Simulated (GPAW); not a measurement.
# Quasiparticle gap of Ca3BiN (Pm-3m) in GPAW

Aim: the G0W0 gap of Ca3BiN (Pm-3m) on LDA, step by step.

Program: GPAW 26.7.0. Level of theory: LDA and many-body steps on it, plane waves. Results are calculated unless marked as measured.

## (1) The starting structure

The structure is cubic, space group Pm-3m (No. 221). Conventional cell: a = 4.888 Å, b = 4.888 Å, c = 4.888 Å, α = 90.00°, β = 90.00°, γ = 90.00°. Ca has 2 N at 2.44 Å nearest. Nearest to Bi lie 12 Ca at 3.46 Å. Nearest to N lie 6 Ca at 2.44 Å. Farther neighbours and most contacts between anions are not listed.

Coordinates:

```cif
data_structure
_symmetry_space_group_name_H-M 'Pm-3m'
_symmetry_Int_Tables_number 221
_cell_length_a 4.8884
_cell_length_b 4.8884
_cell_length_c 4.8884
_cell_angle_alpha 90.000
_cell_angle_beta 90.000
_cell_angle_gamma 90.000
_cell_volume 116.82
loop_
_atom_site_label
_atom_site_type_symbol
_atom_site_symmetry_multiplicity
_atom_site_Wyckoff_symbol
_atom_site_fract_x
_atom_site_fract_y
_atom_site_fract_z
_atom_site_occupancy
Ca1 Ca 3 c 0.00000 0.50000 0.50000 1
Bi1 Bi 1 a 0.00000 0.00000 0.00000 1
N1 N 1 b 0.50000 0.50000 0.50000 1
```

The cell and positions come from the Crystallography Open Database and are kept as given unless a step says otherwise. Spin-orbit coupling is left out unless a step names it.

## (2) Ground state

This step: GPAW 26.7.0; DFT, LDA, plane waves, PAW.

The ground-state density comes first.

Input file run.py:

```python
import json
import numpy as np
from gpaw.mpi import world
from ase import Atoms
from gpaw import GPAW, PW, FermiDirac

atoms = Atoms(['Ca', 'Ca', 'Ca', 'Bi', 'N'],
    cell=[[4.8884000000, 0.0000000000, 0.0000000000],
      [0.0000000000, 4.8884000000, 0.0000000000],
      [0.0000000000, 0.0000000000, 4.8884000000]],
    scaled_positions=[[0.0000000000, 0.5000000000, 0.5000000000],
      [0.5000000000, 0.0000000000, 0.5000000000],
      [0.5000000000, 0.5000000000, 0.0000000000],
      [0.0000000000, 0.0000000000, 0.0000000000],
      [0.5000000000, 0.5000000000, 0.5000000000]],
    pbc=(True, True, True))
calc = GPAW(mode=PW(600),
    xc='LDA',
    kpts={'size': (6, 6, 6), 'gamma': True},
    occupations=FermiDirac(0.001),
    nbands=-8,
    convergence={'density': 1e-6, 'bands': -3},
    maxiter=100,
    txt='gs.txt')
atoms.calc = calc
res = {'energy': atoms.get_potential_energy()}
kpts = calc.get_ibz_k_points()
res['kpts'] = kpts
res['eigenvalues'] = [calc.get_eigenvalues(kpt=k) for k in range(len(kpts))]
res['n_electrons'] = calc.get_number_of_electrons()
calc.write('gs.gpw')

if world.rank == 0:
    with open('result.json', 'w') as f:
        json.dump(res, f, default=lambda x: x.tolist())
```

On the command line:

```bash
$ mpirun -n 4 gpaw python run.py
```

Numbers of over 12 decimals in the logs are rounded to 6 here.

The log of the run:

```text
__  _  _
 | _ |_)|_||  |
 |__||  | ||/\| - 26.7.0

Input parameters:
  mode=PW(ecut=600.0),
  convergence={'density': 1e-06, 'bands': -3},
  kpts=MonkhorstPack(size=(6, 6, 6), gamma=True),
  maxiter=100,
  nbands=-8,
  occupations=Occupations(name='fermi-dirac', width=0.001, fixmagmom=False),
  xc=XC(name='LDA')
  [... matrices ...]
Diagonalizing LCAO Hamiltonian
Converting LCAO to pw mode
    .-----------.
   /|           |
  / |           |
 *  |           |
 |  |           |
 |Ca|   N       |
 |  .--Ca-------.
 | /           /
 |/     Ca    /
 Bi----------*

Atoms  # Å, Bohr magnetons
|   | symbol |        x |        y |        z |    initial magnetic moments |
| 0 |     Ca | 0.000000 | 2.444200 | 2.444200 | ( 0.0000,  0.0000,  0.0000) |
| 1 |     Ca | 2.444200 | 0.000000 | 2.444200 | ( 0.0000,  0.0000,  0.0000) |
| 2 |     Ca | 2.444200 | 2.444200 | 0.000000 | ( 0.0000,  0.0000,  0.0000) |
| 3 |     Bi | 0.000000 | 0.000000 | 0.000000 | ( 0.0000,  0.0000,  0.0000) |
| 4 |      N | 2.444200 | 2.444200 | 2.444200 | ( 0.0000,  0.0000,  0.0000) |

Unit cell  # Å
| periodic |        x |        y |        z |  lengths |    angles |
|      yes | 4.888400 | 0.000000 | 0.000000 | 4.888400 | 90.000000 |
|      yes | 0.000000 | 4.888400 | 0.000000 | 4.888400 | 90.000000 |
|      yes | 0.000000 | 0.000000 | 4.888400 | 4.888400 | 90.000000 |

Number of symmetries: 48
Symmetry operations  # r_c * U_cc + t_c -> r_c
|    | kind |            matrix            |
|  0 |  E   |  1, 0, 0,  0, 1, 0,  0, 0, 1 |
|  1 |  σ   |  1, 0, 0,  0, 1, 0,  0, 0,-1 |
|  2 |  σ   |  1, 0, 0,  0, 0, 1,  0, 1, 0 |
|  3 |  C4  |  1, 0, 0,  0, 0, 1,  0,-1, 0 |
|  4 |  C4  |  1, 0, 0,  0, 0,-1,  0, 1, 0 |
|  5 |  σ   |  1, 0, 0,  0, 0,-1,  0,-1, 0 |
|  6 |  σ   |  1, 0, 0,  0,-1, 0,  0, 0, 1 |
|  7 |  C2  |  1, 0, 0,  0,-1, 0,  0, 0,-1 |
|  8 |  σ   |  0, 1, 0,  1, 0, 0,  0, 0, 1 |
|  9 |  C2  |  0, 1, 0,  1, 0, 0,  0, 0,-1 |
| 10 |  C3  |  0, 1, 0,  0, 0, 1,  1, 0, 0 |
| 11 |  S6  |  0, 1, 0,  0, 0, 1, -1, 0, 0 |
| 12 |  S6  |  0, 1, 0,  0, 0,-1,  1, 0, 0 |
| 13 |  C3  |  0, 1, 0,  0, 0,-1, -1, 0, 0 |
| 14 |  C4  |  0, 1, 0, -1, 0, 0,  0, 0, 1 |
| 15 |  S4  |  0, 1, 0, -1, 0, 0,  0, 0,-1 |
| 16 |  C3  |  0, 0, 1,  1, 0, 0,  0, 1, 0 |
| 17 |  S6  |  0, 0, 1,  1, 0, 0,  0,-1, 0 |
| 18 |  σ   |  0, 0, 1,  0, 1, 0,  1, 0, 0 |
| 19 |  C4  |  0, 0, 1,  0, 1, 0, -1, 0, 0 |
| 20 |  C2  |  0, 0, 1,  0,-1, 0,  1, 0, 0 |
| 21 |  S4  |  0, 0, 1,  0,-1, 0, -1, 0, 0 |
| 22 |  S6  |  0, 0, 1, -1, 0, 0,  0, 1, 0 |
| 23 |  C3  |  0, 0, 1, -1, 0, 0,  0,-1, 0 |
| 24 |  S6  |  0, 0,-1,  1, 0, 0,  0, 1, 0 |
| 25 |  C3  |  0, 0,-1,  1, 0, 0,  0,-1, 0 |
| 26 |  C4  |  0, 0,-1,  0, 1, 0,  1, 0, 0 |
| 27 |  σ   |  0, 0,-1,  0, 1, 0, -1, 0, 0 |
| 28 |  S4  |  0, 0,-1,  0,-1, 0,  1, 0, 0 |
| 29 |  C2  |  0, 0,-1,  0,-1, 0, -1, 0, 0 |
| 30 |  C3  |  0, 0,-1, -1, 0, 0,  0, 1, 0 |
| 31 |  S6  |  0, 0,-1, -1, 0, 0,  0,-1, 0 |
| 32 |  C4  |  0,-1, 0,  1, 0, 0,  0, 0, 1 |
| 33 |  S4  |  0,-1, 0,  1, 0, 0,  0, 0,-1 |
| 34 |  S6  |  0,-1, 0,  0, 0, 1,  1, 0, 0 |
| 35 |  C3  |  0,-1, 0,  0, 0, 1, -1, 0, 0 |
| 36 |  C3  |  0,-1, 0,  0, 0,-1,  1, 0, 0 |
| 37 |  S6  |  0,-1, 0,  0, 0,-1, -1, 0, 0 |
| 38 |  σ   |  0,-1, 0, -1, 0, 0,  0, 0, 1 |
| 39 |  C2  |  0,-1, 0, -1, 0, 0,  0, 0,-1 |
| 40 |  σ   | -1, 0, 0,  0, 1, 0,  0, 0, 1 |
| 41 |  C2  | -1, 0, 0,  0, 1, 0,  0, 0,-1 |
| 42 |  C2  | -1, 0, 0,  0, 0, 1,  0, 1, 0 |
| 43 |  S4  | -1, 0, 0,  0, 0, 1,  0,-1, 0 |
| 44 |  S4  | -1, 0, 0,  0, 0,-1,  0, 1, 0 |
| 45 |  C2  | -1, 0, 0,  0, 0,-1,  0,-1, 0 |
| 46 |  C2  | -1, 0, 0,  0,-1, 0,  0, 0, 1 |
| 47 |  i   | -1, 0, 0,  0,-1, 0,  0, 0,-1 |

BZ-sampling:
  Number of BZ points: 216
  Number of IBZ points: 20

  Monkhorst-Pack size: [6, 6, 6]
  Monkhorst-Pack shift: [0.083333, 0.083333, 0.083333]

K-points  # in reciprocal-cell coordinates
|     |                                coordinates |     weight |
|   0 | (  0.00000000,   0.00000000,   0.00000000) | 0.00462963 |
|   1 | (  0.16666667,   0.00000000,   0.00000000) | 0.02777778 |
|   2 | (  0.16666667,   0.16666667,   0.00000000) | 0.05555556 |
|   3 | (  0.16666667,   0.16666667,   0.16666667) | 0.03703704 |
|   4 | (  0.33333333,   0.00000000,   0.00000000) | 0.02777778 |
|   5 | (  0.33333333,   0.16666667,   0.00000000) | 0.11111111 |
|   6 | (  0.33333333,   0.16666667,   0.16666667) | 0.11111111 |
|   7 | (  0.33333333,   0.33333333,   0.00000000) | 0.05555556 |
|   8 | (  0.33333333,   0.33333333,   0.16666667) | 0.11111111 |
|   9 | (  0.33333333,   0.33333333,   0.33333333) | 0.03703704 |
| ... |                                            |            |
|  19 | (  0.50000000,   0.50000000,   0.50000000) | 0.00462963 |

Plane wave coefficients: 3948
Cutoff: 600.0 eV

Spin-components: 1 (collinear spins)
Bands:           33
Projectors:      26
Spin-degeneracy: 2
Datatype:        complex128

  Storage: CPU
  Wave functions: 41_046_720 bytes (10_261_680 per core)
  Projectors: 37_315_200 bytes (9_328_800 per core)
  [... matrices ...]
Parallelization:
  kpt:    4
  domain: 1
  band:   1

Density:
  Valence electrons: 50.0
  Components: 1
  Grid points: [28 28 28]
  Charge: 0.0  # |e|

Potential:
  Grid points: [28 28 28]

species:
  Ca:
    name:    Calcium
    Z:       20.0
    valence: 10
    core:    10
    charge:  0.0  # [|e|]
    compensation charges:
      type: gauss
      rc: 0.37  # [Å]
      lmax: 2
    cutoffs:
      filter: 2.10  # [Å]
      core: 1.17  # [Å]
    projectors
    | kind |    occ | energy [eV] | rcut [Å] |
    |   3s |  2.000 |     -46.826 |    1.175 |
    |   4s |  2.000 |      -3.864 |    1.175 |
    |   3p |  6.000 |     -27.986 |    1.154 |
    |    p |        |      -0.774 |    1.154 |
    |    d |        |       0.000 |    0.937 |

    Using partial waves for Ca as LCAO basis

  Bi:
    name:    Bismuth
    Z:       83.0
    valence: 15
    core:    68
    charge:  0.0  # [|e|]
    compensation charges:
      type: gauss
      rc: 0.38  # [Å]
      lmax: 2
    cutoffs:
      filter: 2.23  # [Å]
      core: 2.33  # [Å]
    projectors
    | kind |    occ | energy [eV] | rcut [Å] |
    |   6s |  2.000 |     -14.665 |    1.286 |
    |   6p |  3.000 |      -4.777 |    1.275 |
    |   5d | 10.000 |     -27.225 |    1.349 |
    |    s |        |      12.546 |    1.286 |
    |    p |        |      22.434 |    1.275 |
    |    d |        |      -0.013 |    1.349 |

    Using partial waves for Bi as LCAO basis

  N:
    name:    Nitrogen
    Z:       7.0
    valence: 5
    core:    2
    charge:  0.0  # [|e|]
    compensation charges:
      type: gauss
      rc: 0.18  # [Å]
      lmax: 2
    cutoffs:
      filter: 1.11  # [Å]
      core: 0.96  # [Å]
    projectors
    | kind |    occ | energy [eV] | rcut [Å] |
    |   2s |  2.000 |     -18.420 |    0.603 |
    |   2p |  3.000 |      -7.237 |    0.529 |
    |    s |        |       8.791 |    0.603 |
    |    p |        |      19.974 |    0.529 |
    |    d |        |       0.000 |    0.577 |

    Using partial waves for N as LCAO basis

Reference energy: -641408.460681  # eV

eigensolver:
  PPCG
  Converge bands: -3
  niter=2

density mixing:
  MSR1-Mixer
  Pratt-step length: 0.05
  Maximum mixing coefficient: 0.75
  Old densities: 10
  SVD Regularization: 0.005
  Good broyden scale: 1.0
  Trust region scale: 1.0
  Backstep threshold: 4.0
  History deletion threshold: 6.0
  Fourier metric: weight=20.0, sigma=0.015

occupation numbers:
  Fermi-Dirac:
    width: 0.0010  # eV

poisson solver:
  ecut: 4800.0  # eV

xc functional:
  name: None

Initialization done in: 2.624 s

convergence criteria:
- Maximum integral of absolute [dens]ity change: 1e-06 electrons / valence electron
- Maximum [total energy] change in last 3 cyles: 0.0005 eV / valence electron
- Maximum integral of absolute [eigenst]ate change: 4e-08 eV^2 / valence electron
maximum number of iterations: 100

SCF iterations
|iter     |     time |      energy | eigst |  dens |
|iter:   1|  |  -30.302818 | +1.54 |       |
|iter:   2|  |  -29.480706 | +0.26 | -1.14 |
|iter:   3|  |  -27.341630 | -0.04 | -1.20 |
|iter:   4|  |  -27.264745 | -0.55 | -1.54 |
|iter:   5|  |  -27.238027 | -1.12 | -1.75 |
|iter:   6|  |  -27.237491 | -1.51 | -2.56 |
|iter:   7|  |  -27.237775c| -2.04 | -2.86 |
|iter:   8|  |  -27.237786c| -2.44 | -3.90 |
|iter:   9|  |  -27.237787c| -2.72 | -4.18 |
|iter:  10|  |  -27.237788c| -2.61 | -4.70 |
|iter:  11|  |  -27.237788c| -2.89 | -5.34 |
|iter:  12|  |  -27.237788c| -3.23 | -5.93 |
|iter:  13|  |  -27.237788c| -3.58 | -6.43c|
|iter:  14|  |  -27.237788c| -4.01 | -7.07c|
|iter:  15|  |  -27.237788c| -4.35 | -7.58c|
|iter:  16|  |  -27.237788c| -4.68 | -8.13c|
|iter:  17|  |  -27.237788c| -4.82 | -8.78c|
|iter:  18|  |  -27.237788c| -5.11 | -9.48c|
|iter:  19|  |  -27.237788c| -5.35 | -9.87c|
|iter:  20|  |  -27.237788c| -5.58 |-10.41c|
|iter:  21|  |  -27.237788c| -5.93 |-10.80c|
|iter:  22|  |  -27.237788c| -6.24 |-11.39c|
|iter:  23|  |  -27.237788c| -6.31 |-11.77c|
|iter:  24|  |  -27.237788c| -6.63 |-11.87c|
|iter:  25|  |  -27.237788c| -7.09 |-12.12c|
|iter:  26|  |  -27.237788c| -7.57c|-12.36c|

Converged in 26 steps
SCF loop duration: 28.142 s (1.082 s/step)
Energy contributions relative to reference atoms: (reference = -641408.460681)
  [... matrices ...]
Energy contributions:
  Kinetic:          20.687223
  Coulomb:         -10.387379
  Zero:             -3.252158
  External:          0.000000
  Xc:              -34.285472
  Entropy:          -0.000000
  Spinorbit:         0.000000
  ----------------------------
  Free energy:     -27.237788
  Extrapolated:    -27.237788

dipole moment: (-35.229101, -35.229101, -35.229101)  # |e|*Ang

Fermi level: 6.060
Eigenvalues  # (at kpt = [0.000, 0.000, 0.000])
| band index |      eig [eV] | occ [0-2] |
|          0 |       -34.174 |     2.000 |
|        ... |               |           |
|         17 |        -6.209 |     2.000 |
|         18 |        -4.477 |     2.000 |
|         19 |         4.429 |     2.000 |
|         20 |         4.429 |     2.000 |
|         21 |         4.429 |     2.000 |
|         22 |         5.940 |     2.000 |
|         23 |         5.940 |     2.000 |
|         24 |         5.940 |     2.000 |
|         25 |         6.306 |     0.000 |
|         26 |         6.306 |     0.000 |
|         27 |         6.871 |     0.000 |
|         28 |         7.404 |     0.000 |
|         29 |         7.404 |     0.000 |
|         30 |         7.404 |     0.000 |
|         31 |        10.018 |     0.000 |
|         32 |        10.020 |     0.000 |

Gap: 0.367 eV
Transition (v -> c):
  (s=0, k=0, n=24, [0.00, 0.00, 0.00]) -> (s=0, k=0, n=25, [0.00, 0.00, 0.00])
No difference between direct/indirect transitions
# Writing to gs.gpw (mode='')
  [... matrices ...]
```

Wall time 33 s (4 MPI ranks of Intel Xeon Platinum 8175M at 2.50GHz (Skylake/Cascade Lake), shared host); peak memory 0.83 GiB.

This step gave:

```
total energy               : -27.24 eV
gap                        : 0.3666 eV
k of the valence top       : 0, 0, 0
k of the conduction bottom : 0, 0, 0
least direct gap           : 0.3666 eV
```

The gap is direct, at Γ.

## (3) Empty states on the mesh, 2×2×2 mesh, 403 bands

The sums over transitions need many empty states on a uniform mesh; this step solves for them.

Input file run.py:

```python
import json
import numpy as np
from gpaw.mpi import world
from gpaw import GPAW

calc = GPAW('gs.gpw').fixed_density(kpts={'size': (2, 2, 2), 'gamma': True},
    parallel={'domain': 1, 'band': 1},
    txt='nscf.txt')
calc.diagonalize_full_hamiltonian(nbands=403)
calc.write('full.gpw', mode='all')
res = {}
kpts = calc.get_ibz_k_points()
res['kpts'] = kpts
res['eigenvalues'] = [calc.get_eigenvalues(kpt=k) for k in range(len(kpts))]
res['n_electrons'] = calc.get_number_of_electrons()

if world.rank == 0:
    with open('result.json', 'w') as f:
        json.dump(res, f, default=lambda x: x.tolist())
```

On the command line:

```bash
$ mpirun -n 4 gpaw python run.py
```

The log of the run:

```text
Diagonalizing LCAO Hamiltonian
Converting LCAO to pw mode
convergence criteria:
- Maximum integral of absolute [eigenst]ate change: 4e-08 eV^2 / valence electron
maximum number of iterations: 100

SCF iterations
|iter     |     time |      energy | eigst |  dens |
|iter:   1|  |             | +1.60 |       |
|iter:   2|  |             | +0.48 |       |
|iter:   3|  |             | -0.29 |       |
[...]
|iter:  40|  |             | -7.16 |       |
|iter:  41|  |             | -7.36 |       |
|iter:  42|  |             | -7.53c|       |
SCF steps: 42
  __  _  _
 | _ |_)|_||  |
 |__||  | ||/\| - 26.7.0

Input parameters:
  mode=PW(ecut=600.0),
  convergence={'density': 1e-06, 'bands': -3},
  gpts=array([28, 28, 28]),
  kpts=MonkhorstPack(size=(2, 2, 2), gamma=True),
  maxiter=100,
  nbands=33,
  occupations=Occupations(name='fermi-dirac', width=0.001, fixmagmom=False),
  parallel={'domain': 1, 'band': 1},
  xc=XC(name='LDA')
Matrix size: 3887x3887
# Writing to full.gpw (mode='all')
  [... matrices ...]

timing:  # [seconds]
  Total: 43.159  # ━━━━━━━━━━━━━━━━━━━━━━━━━━━━━━━━━━━━━━━━━━━━━━━━━━━━━━━━━━
```

Run time: 56 s. Hardware: 4 MPI ranks; peak memory 4.6 GiB.

Numbers from this step:

- gap: 0.3666 eV
- k of the valence top: 0, 0, 0
- k of the conduction bottom: 0, 0, 0
- least direct gap: 0.3666 eV
- k points computed: 4
- lowest point of the top converged band, above the valence top: 114.6341 eV

On this mesh the gap is 0.367 eV.

[end of part 1 of 2]

[Paths, hosts, dates, memory and timing lines, banners, echoed tables and standing remarks are left out of the program output.]

[Logs are printed without paths, hosts, clocks, repeated set-up lines and the standing remarks that a program may print on its own settings, such as how far it seeks lower states.]

[Runs of the session that timed out or met a known fault of the program may be left out.]

[Hosts, paths, dates, database ids (printed as entryN), source tags and the programs' standing remarks are cut or masked in the printed files.]
